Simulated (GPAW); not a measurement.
Planning a run of GPAW 26.7.0 on AgCl (Chlorargyrite). The input:

```python
import json
import numpy as np
from gpaw.mpi import world
from gpaw import GPAW

path = [[0.000000, 0.000000, 0.000000],
    [0.062500, 0.000000, 0.062500],
    [0.125000, 0.000000, 0.125000],
    [0.187500, 0.000000, 0.187500],
    [0.250000, 0.000000, 0.250000],
    [0.312500, 0.000000, 0.312500],
    [0.375000, 0.000000, 0.375000],
    [0.437500, 0.000000, 0.437500],
    [0.500000, 0.000000, 0.500000],
    [0.515625, 0.031250, 0.515625],
    [0.531250, 0.062500, 0.531250],
    [0.546875, 0.093750, 0.546875],
    [0.562500, 0.125000, 0.562500],
    [0.578125, 0.156250, 0.578125],
    [0.593750, 0.187500, 0.593750],
    [0.609375, 0.218750, 0.609375],
    [0.625000, 0.250000, 0.625000],
    [0.375000, 0.375000, 0.750000],
    [0.328125, 0.328125, 0.656250],
    [0.281250, 0.281250, 0.562500],
    [0.234375, 0.234375, 0.468750],
    [0.187500, 0.187500, 0.375000],
    [0.140625, 0.140625, 0.281250],
    [0.093750, 0.093750, 0.187500],
    [0.046875, 0.046875, 0.093750],
    [0.000000, 0.000000, 0.000000],
    [0.062500, 0.062500, 0.062500],
    [0.125000, 0.125000, 0.125000],
    [0.187500, 0.187500, 0.187500],
    [0.250000, 0.250000, 0.250000],
    [0.312500, 0.312500, 0.312500],
    [0.375000, 0.375000, 0.375000],
    [0.437500, 0.437500, 0.437500],
    [0.500000, 0.500000, 0.500000],
    [0.500000, 0.468750, 0.531250],
    [0.500000, 0.437500, 0.562500],
    [0.500000, 0.406250, 0.593750],
    [0.500000, 0.375000, 0.625000],
    [0.500000, 0.343750, 0.656250],
    [0.500000, 0.312500, 0.687500],
    [0.500000, 0.281250, 0.718750],
    [0.500000, 0.250000, 0.750000],
    [0.500000, 0.218750, 0.718750],
    [0.500000, 0.187500, 0.687500],
    [0.500000, 0.156250, 0.656250],
    [0.500000, 0.125000, 0.625000],
    [0.500000, 0.093750, 0.593750],
    [0.500000, 0.062500, 0.562500],
    [0.500000, 0.031250, 0.531250],
    [0.500000, 0.000000, 0.500000]]
calc = GPAW('gs.gpw').fixed_density(kpts=path,
    symmetry='off',
    nbands=22,
    convergence={'bands': 18},
    txt='bands.txt')
res = {}
kpts = calc.get_ibz_k_points()
res['kpts'] = kpts
res['eigenvalues'] = [calc.get_eigenvalues(kpt=k) for k in range(len(kpts))]
res['n_electrons'] = calc.get_number_of_electrons()

if world.rank == 0:
    with open('result.json', 'w') as f:
        json.dump(res, f, default=lambda x: x.tolist())
```

The database entry behind the starting cell differs from later determinations by our own check (an axis about 1.4 % short against later determinations), so it need not match the best structure at ambient conditions.

```sh
mpirun -n 4 gpaw python run.py
```

How long will it take on 4 MPI ranks of Intel Xeon Platinum 8259CL at 2.50GHz (Skylake/Cascade Lake), shared host, and how much memory?

It took 15 s; on shared hardware allow 7.7 s to 31 s. Peak host memory was 0.68 GiB.

[Paths, hosts, dates, memory and timing lines, banners, echoed tables and standing remarks are left out of the program output.]

[Logs are printed without paths, hosts, clocks, repeated set-up lines and the standing remarks that a program may print on its own settings, such as how far it seeks lower states.]

[Runs of the session that timed out or met a known fault of the program may be left out.]

[Hosts, paths, dates, database ids (printed as entryN), source tags and the programs' standing remarks are cut or masked in the printed files.]
